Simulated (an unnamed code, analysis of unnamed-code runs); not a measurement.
# Calculated records

### Vibrations at V_O in SiO2 (P3_221)

The cell holds 71 atoms: 24 Si and 47 O. Cell: a = 10.042 Å, b = 10.042 Å, c = 11.019 Å, α = 90.0°, β = 90.0°, γ = 120.0°. It derives from SiO2 (space group P3_221). Nearest the centre at fractional (0.293, 0.421, 0.436): Si20 at 1.59 Å, Si10 at 1.67 Å, O24 at 2.32 Å, O14 at 2.50 Å, O16 at 2.50 Å, O26 at 2.58 Å, O4 at 2.58 Å, O6 at 2.72 Å. The cell carries charge +1.

* method: plane-wave PAW DFT, PBE; finite-displacement force constants among the atoms nearest to a defect, the others at rest; PAW set soft_1
* program: unnamed code
* settings: cutoff 420 eV, 1×1×1 k-mesh, smearing width 0.01 eV, host energy dense -591.363 eV/atom, host miss at planned k 0.000590814 eV/atom, planned k 1x1x1 Gamma-centred, sites displaced 14, PAW set soft 1, cell from the host's, relaxed in a run of its own
* cost: 1 run, 14 min in all on 4 threads of Arm Neoverse V1, shared host (the runs of this entry)
* notes: The cell carries charge +1 in a uniform background. The run is spin-polarised, with a total moment of 1.00 μB a cell (absolute 1.04). One k-point samples the zone, so gaps and level spacings can miss the band edges. Limits: harmonic modes at zero temperature, the far atoms held, one cell of 71 atoms sampled at the zone centre, and PBE’s own bond lengths, which move frequencies by a few per cent.
* atoms displaced: 14
* highest modes: 1138, 1122, 1095, 1080 cm⁻¹
* highest mode lies on: O14, share 0.71

The highest mode among the displaced atoms lies at 1138 cm⁻¹, with a share of 0.71 on O14. No mode lies more than 3 % above the host's highest zone-centre mode (1201 cm⁻¹, from a linear-response run of the host's unit cell, which may be at another functional or a lower cutoff, so it is good to some per cent); those near or below it would mix with host modes that the held atoms shut out, so they aren't local modes for certain.

[Hosts, paths, dates, database ids (printed as entryN), source tags and the programs' standing remarks are cut or masked in the printed files.]
